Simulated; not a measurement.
# Magnetic state of EuTaNO2 from several starts

Does EuTaNO2 prefer parallel or opposed moments?

Program: an electronic-structure code. Level of theory: PBEsol with U = 6 eV on Eu f; plane-wave spin-polarised DFT, collinear, default PAW files, self-consistent single point. Results are calculated unless marked as measured.

This is a report of a sequence of runs, with most program output left out.

## (1) The structure

The structure is tetragonal, space group P4/mmm (No. 123). Conventional cell: a = 4.035 Å, b = 4.035 Å, c = 4.109 Å, α = 90.00°, β = 90.00°, γ = 90.00°. Eu has 4 N at 2.85 Å and 8 O at 2.88 Å nearest. Nearest to Ta lie 4 O at 2.02 Å and 2 N at 2.05 Å. Nearest to N lie 2 Ta at 2.05 Å and 4 Eu at 2.85 Å. Nearest to O lie 2 Ta at 2.02 Å and 4 Eu at 2.88 Å. Farther neighbours and most contacts between anions are not listed.

## (2) Start 1: ferro +

The density is converged from the given moments; the state reached depends on that start.

All moments start parallel, the simplest order.

The input, input.yaml:

```yaml
crystal:
  lattice:
    - [4.03464, 0.0, 0.0]
    - [0.0, 4.03464, 0.0]
    - [0.0, 0.0, 4.109397]
  atoms:
    - { symbol: Eu, position: [0.0, 0.0, 0.0], spin: 7.0 }
    - { symbol: Ta, position: [0.5, 0.5, 0.5] }
    - { symbol: "N", position: [0.5, 0.5, 0.0] }
    - { symbol: O, position: [0.5, 0.0, 0.5] }
    - { symbol: O, position: [0.0, 0.5, 0.5] }
magnetization:
  spin_polarized: true
kpoints:
  mp_grid: { grid: [8, 8, 8] }
hamiltonian:
  xc: pbesol
  hubbard:
    sites: [{ species: Eu, l: f, u_eff: 6.0 }]
    projectors: ortho-atomic
scf:
  occupations: { method: fermi_dirac, width: 0.05 }
  lower_state_search: "off"
checkpoint:
  write: ground.run
  compress: false
  write_wavefunctions: false
  write_every: 100000
output:
  write_density: true
  write_potential: true
  elf: true
  volumetric_format: npy
```

Command:

```sh
> dft run input.yaml --threads 4 --pin off --max-ram 8192MiB --backend cpu --events-out ev --progress --plain --runs-dir out
```

Wall time 10 s (4 threads of Arm Neoverse V1, shared host); peak memory 0.62 GiB.

Site moment by atom:

```tsv
atom	site moment (μB)
Eu1	6.85
Ta2	0.01
N3	-0.03
O4	-0.01
O5	-0.01
```

The run ends ferromagnetic, with moments up to 6.85 μB.

Spin density in the ac plane at fractional y = 0.500, with atoms of Ta and N and O within 0.2 Å of it.

Values in units of 1e-2 e/Å³, 14 rows by 14 columns, each cell a mean:
```
 0.4  0.4  0.2  0.1 -0.5 -1.4 -2.0 -1.4 -2.1 -1.1 -0.2  0.1  0.3  0.4
 0.3  0.3  0.2  0.1 -0.2 -0.5 -0.5 -0.3 -0.6 -0.4 -0.1  0.1  0.3  0.3
 0.2  0.2  0.1  0.1  0.0  0.0  0.0  0.0  0.0  0.0  0.0  0.1  0.2  0.2
 0.0  0.0  0.1  0.1  0.1  0.1  0.1  0.1  0.1  0.1  0.1  0.1  0.1  0.0
-0.5 -0.3  0.0  0.1  0.2  0.3  0.2  0.2  0.3  0.3  0.1  0.0 -0.1 -0.3
-1.4 -0.6  0.0  0.1  0.2  0.3  0.3  0.2  0.3  0.3  0.1  0.0 -0.2 -0.8
-1.7 -0.4  0.0  0.1  0.1  0.2  0.2  0.2  0.2  0.2  0.1  0.1  0.0 -0.7
-1.7 -0.6  0.0  0.1  0.1  0.3  0.2  0.2  0.3  0.2  0.1  0.0 -0.1 -0.9
-0.7 -0.4  0.0  0.1  0.2  0.3  0.3  0.2  0.3  0.3  0.1  0.0 -0.1 -0.5
-0.1 -0.1  0.0  0.1  0.1  0.2  0.2  0.1  0.2  0.2  0.1  0.1  0.0 -0.1
 0.1  0.1  0.1  0.1  0.0  0.0  0.0  0.0  0.0  0.0  0.1  0.1  0.1  0.1
 0.3  0.3  0.2  0.1 -0.1 -0.2 -0.2 -0.1 -0.3 -0.2  0.0  0.1  0.2  0.3
 0.4  0.4  0.2  0.1 -0.4 -1.1 -1.5 -0.9 -1.6 -0.9 -0.2  0.1  0.3  0.4
 0.5  0.4  0.3  0.0 -0.6 -2.0 -3.5 -2.9 -3.3 -1.5 -0.2  0.1  0.3  0.4
```
Columns run along a (4.0 Å), rows up along c (4.1 Å). Atoms in or near the plane, at fractional coordinates: Ta at (0.50, 0.50), N at (0.50, 0.00), O at (0.00, 0.50).

Valence density in the ac plane at fractional y = 0.500, with atoms of Ta and N and O within 0.2 Å of it. It is the smooth field of the valence electrons, not physical close to the nuclei.

Ten even steps from '_' (0.0 e/Å³) to '@' (7.0 e/Å³), each cell a mean:
```
__________::====--..________
__________..::--::..________
____________....____________
____________......__________
::..______..--==--..____....
**==..__..--****++--____::++
@@##::..::++++++**==....==%%
%%**::..::==******--....--**
--::______::==++--..____..::
____________..::..__________
____________....____________
__________....::..__________
__________..--==--..________
__________::==++--..________
```
Columns run along a (4.0 Å), rows up along c (4.1 Å). Atoms in or near the plane, at fractional coordinates: Ta at (0.50, 0.50), N at (0.50, 0.00), O at (0.00, 0.50).

ELF in the ac plane at fractional y = 0.500, with atoms of Ta and N and O within 0.2 Å of it. It is the smooth field of the valence electrons, not physical close to the nuclei.

Ten even steps from '_' (0.03) to '@' (0.82), each cell a mean:
```
____::++@@@@**++%%@@%%==..__
____..==%%@@@@@@@@@@**--____
::......==********++--....::
##**--....::------::....==**
@@@@##::::++##%%##==..--%%@@
%%@@%%--==%%##**%%##::++@@@@
==##@@==++%%--__**%%--++@@**
**%%@@====%%++--##%%--++@@%%
@@@@##--::**%%%%%%++..==@@@@
%%##==....::==++==::..::**%%
--::....--==++++++==::....--
____..--##@@@@@@@@%%++::____
____..++@@@@##**%%@@%%==____
____::**@@@@==..**@@%%++..__
```
Columns run along a (4.0 Å), rows up along c (4.1 Å). Atoms in or near the plane, at fractional coordinates: Ta at (0.50, 0.50), N at (0.50, 0.00), O at (0.00, 0.50).

## (3) Start 2: antiferro q=(1/2,1/2,1/2) +−

Wavevectors q are in fractions of the reciprocal vectors of the first cell as typed.

Now an order with opposed moments, at the same cutoff and smearing.

The cell is doubled to 10 atoms to hold this order.

input.yaml, the sections that differ from step 2:

```yaml
crystal:
  lattice:
    - [8.06928, 0.0, 0.0]
    - [4.03464, 4.03464, 0.0]
    - [4.03464, 0.0, 4.109397]
  atoms:
    - { symbol: Eu, position: [0.0, 0.0, 0.0], spin: 7.0 }
    - { symbol: Eu, position: [0.5, 0.0, 0.0], spin: -7.0 }
    - { symbol: Ta, position: [0.75, 0.5, 0.5] }
    - { symbol: Ta, position: [0.25, 0.5, 0.5] }
    - { symbol: "N", position: [0.0, 0.5, 0.0] }
    - { symbol: "N", position: [0.5, 0.5, 0.0] }
    - { symbol: O, position: [0.0, 0.0, 0.5] }
    - { symbol: O, position: [0.5, 0.0, 0.5] }
    - { symbol: O, position: [0.5, 0.5, 0.5] }
    - { symbol: O, position: [0.0, 0.5, 0.5] }
kpoints:
  mp_grid: { grid: [4, 8, 8] }
# magnetization, hamiltonian, scf, checkpoint: as in step 2
# output: removed
```

The job ended after 8.9 s (4 threads; peak memory 0.98 GiB).

Site moment by atom:

```tsv
atom	site moment (μB)
Eu1	6.85
Eu2	-6.85
Ta3	0.00
Ta4	0.00
N5	0.00
N6	0.00
O7	0.00
O8	0.00
O9	0.00
O10	0.00
```

The run ends antiferromagnetic, with moments up to 6.85 μB, 0.109 meV an atom above the first run in free energy.

## (4) Start 3: antiferro q=(0,1/2,0) +−

A self-consistent run from these starting moments shows which magnetic state they lead to.

The cell is doubled to 10 atoms to hold this order.

This run holds the same structure in another cell (a 8.069 → 4.035 Å, b 5.706 → 8.069 Å, c 5.759 → 4.109 Å, α 60.3 → 90.0°, β 45.5 → 90.0°, γ 45.0 → 90.0°).

input.yaml, the sections that differ from step 3:

```yaml
crystal:
  lattice:
    - [4.03464, 0.0, 0.0]
    - [0.0, 8.06928, 0.0]
    - [0.0, 0.0, 4.109397]
  atoms:
    - { symbol: Eu, position: [0.0, 0.0, 0.0], spin: 7.0 }
    - { symbol: Eu, position: [0.0, 0.5, 0.0], spin: -7.0 }
    - { symbol: Ta, position: [0.5, 0.25, 0.5] }
    - { symbol: Ta, position: [0.5, 0.75, 0.5] }
    - { symbol: "N", position: [0.5, 0.25, 0.0] }
    - { symbol: "N", position: [0.5, 0.75, 0.0] }
    - { symbol: O, position: [0.5, 0.0, 0.5] }
    - { symbol: O, position: [0.5, 0.5, 0.5] }
    - { symbol: O, position: [0.0, 0.25, 0.5] }
    - { symbol: O, position: [0.0, 0.75, 0.5] }
kpoints:
  mp_grid: { grid: [8, 4, 8] }
# magnetization, hamiltonian, scf, checkpoint: as in step 3
```

It took 21 s on 4 threads; peak memory 1.3 GiB; 80 s of CPU time.

Site moment by atom:

```tsv
atom	site moment (μB)
Eu1	6.85
Eu2	-6.85
Ta3	0.00
Ta4	0.00
N5	0.00
N6	0.00
O7	-0.01
O8	0.01
O9	0.00
O10	0.00
```

The run ends antiferromagnetic, with moments up to 6.85 μB, 0.224 meV an atom above the first run in free energy.

## (5) Run 4 (antiferro q=(0,0,1/2) +−)

The cell is doubled to 10 atoms to hold this order.

This run holds the same structure in another cell (b 8.069 → 4.035 Å, c 4.109 → 8.219 Å).

input.yaml, the sections that differ from step 4:

```yaml
crystal:
  lattice:
    - [4.03464, 0.0, 0.0]
    - [0.0, 4.03464, 0.0]
    - [0.0, 0.0, 8.218794]
  atoms:
    - { symbol: Eu, position: [0.0, 0.0, 0.0], spin: 7.0 }
    - { symbol: Eu, position: [0.0, 0.0, 0.5], spin: -7.0 }
    - { symbol: Ta, position: [0.5, 0.5, 0.25] }
    - { symbol: Ta, position: [0.5, 0.5, 0.75] }
    - { symbol: "N", position: [0.5, 0.5, 0.0] }
    - { symbol: "N", position: [0.5, 0.5, 0.5] }
    - { symbol: O, position: [0.5, 0.0, 0.25] }
    - { symbol: O, position: [0.5, 0.0, 0.75] }
    - { symbol: O, position: [0.0, 0.5, 0.25] }
    - { symbol: O, position: [0.0, 0.5, 0.75] }
kpoints:
  mp_grid: { grid: [8, 8, 4] }
# magnetization, hamiltonian, scf, checkpoint: as in step 4
```

Wall time 12 s (4 threads); peak memory 1 GiB; 47 s of CPU time.

The run ends antiferromagnetic, with moments up to 6.85 μB, 0.391 meV an atom above the first run in free energy.

## (6) Start 5: antiferro q=(1/2,1/2,0) +−

This order needs a doubled cell of 10 atoms.

This run holds the same structure in another cell (a 4.035 → 8.069 Å, b 4.035 → 5.706 Å, c 8.219 → 4.109 Å, γ 90.0 → 45.0°).

input.yaml, the sections that differ from step 5:

```yaml
crystal:
  lattice:
    - [8.06928, 0.0, 0.0]
    - [4.03464, 4.03464, 0.0]
    - [0.0, 0.0, 4.109397]
  atoms:
    - { symbol: Eu, position: [0.0, 0.0, 0.0], spin: 7.0 }
    - { symbol: Eu, position: [0.5, 0.0, 0.0], spin: -7.0 }
    - { symbol: Ta, position: [0.0, 0.5, 0.5] }
    - { symbol: Ta, position: [0.5, 0.5, 0.5] }
    - { symbol: "N", position: [0.0, 0.5, 0.0] }
    - { symbol: "N", position: [0.5, 0.5, 0.0] }
    - { symbol: O, position: [0.25, 0.0, 0.5] }
    - { symbol: O, position: [0.75, 0.0, 0.5] }
    - { symbol: O, position: [0.75, 0.5, 0.5] }
    - { symbol: O, position: [0.25, 0.5, 0.5] }
kpoints:
  mp_grid: { grid: [4, 8, 8] }
# magnetization, hamiltonian, scf, checkpoint: as in step 5
```

Elapsed: 12 s, on 4 threads; peak memory 1 GiB.

The run ends antiferromagnetic, with moments up to 6.85 μB, 0.346 meV an atom above the first run in free energy.

## (7) The states side by side

Lowest of the starts tried; no proof of the ground state. Ranking, by row:

```tsv
typed order	final state	order kept	energy over the lowest (meV an atom)	energy (meV a magnetic atom)	largest moment (μB)	net moment (μB a cell)	atoms
ferro +	ferromagnetic	yes	0	0	6.848	6.999	5
antiferro q=(1/2,1/2,1/2) +-	antiferromagnetic	yes	0.109	0.547	6.845	0	10
antiferro q=(0,1/2,0) +-	antiferromagnetic	yes	0.224	1.118	6.848	0	10
antiferro q=(1/2,1/2,0) +-	antiferromagnetic	yes	0.346	1.732	6.846	0	10
antiferro q=(0,0,1/2) +-	antiferromagnetic	yes	0.391	1.956	6.847	0	10
```

## (8) Check by the couplings

Couplings from a run on the lowest state (constrained moments), for some of the shells:

```tsv
pair	distance (Å)	mean J (meV)	range within the shell (meV)
Eu–Eu	4.03	0.136	0
Eu–Eu	4.11	0.186	0
Eu–Eu	5.71	0.0382	0
Eu–Eu	5.76	0.105	0
Eu–Eu	7.03	-0.00862	0
Eu–Eu	8.07	-0.00996	0
Eu–Eu	8.22	0.0162	0
Eu–Eu	9.02	6.9e-4	0
```

With E = −Σ J e·e over ordered pairs, summed pair by pair out to 11.41 Å, the orders cost (meV a magnetic atom):

```tsv
typed order	self-consistent	from the couplings
ferro +	0.0	0.0
antiferro q=(1/2,1/2,1/2) +-	0.5	1.7
antiferro q=(0,1/2,0) +-	1.1	1.6
antiferro q=(1/2,1/2,0) +-	1.7	2.8
antiferro q=(0,0,1/2) +-	2.0	2.3
```

## (9) Results

| Item | Value |
| --- | --- |
| lowest state found | ferromagnetic (typed ferro +) |
| largest site moment in that state | 6.85 μB |
| net moment a cell in that state | 7 μB |
| next state | antiferromagnetic, 0.547 meV a magnetic atom higher |

Of the runs that finished, the ferromagnetic state from the start «ferro +» lies lowest, with moments up to 6.85 μB, 0.55 meV a magnetic atom below the next, an antiferromagnetic state. The two lowest states lie so close that the mesh, the functional or spin–orbit coupling could swap them. The moments on Eu change by no more than 1 % between the orders, so they keep their size. The couplings rank the orders otherwise than the self-consistent runs; why was not tested.

What this leaves open: Only the starts of this study were tried, which is no proof of the ground state: further patterns and wavevectors are not in the ranking. The cell is a computed entry of a database, at its computed volume; whether it is the phase that this substance takes at low temperature was not checked, so the results belong to this structure alone. The program's own search for lower states was off in the run that this rests on. The 4f shell is half filled, so it carries no orbital moment to first order.

[Logs and program files are shortened in this print: banners, set-up blocks, solver, clock and traceback lines can be left out without a mark of their own.]

[Logs are printed without paths, hosts, clocks, repeated set-up lines and the standing remarks that a program may print on its own settings, such as how far it seeks lower states.]

[Hosts, paths, dates, database ids (printed as entryN), source tags and the programs' standing remarks are cut or masked in the printed files.]

[Where a cell is said to come from a database of computed structures, the database is the Materials Project.]
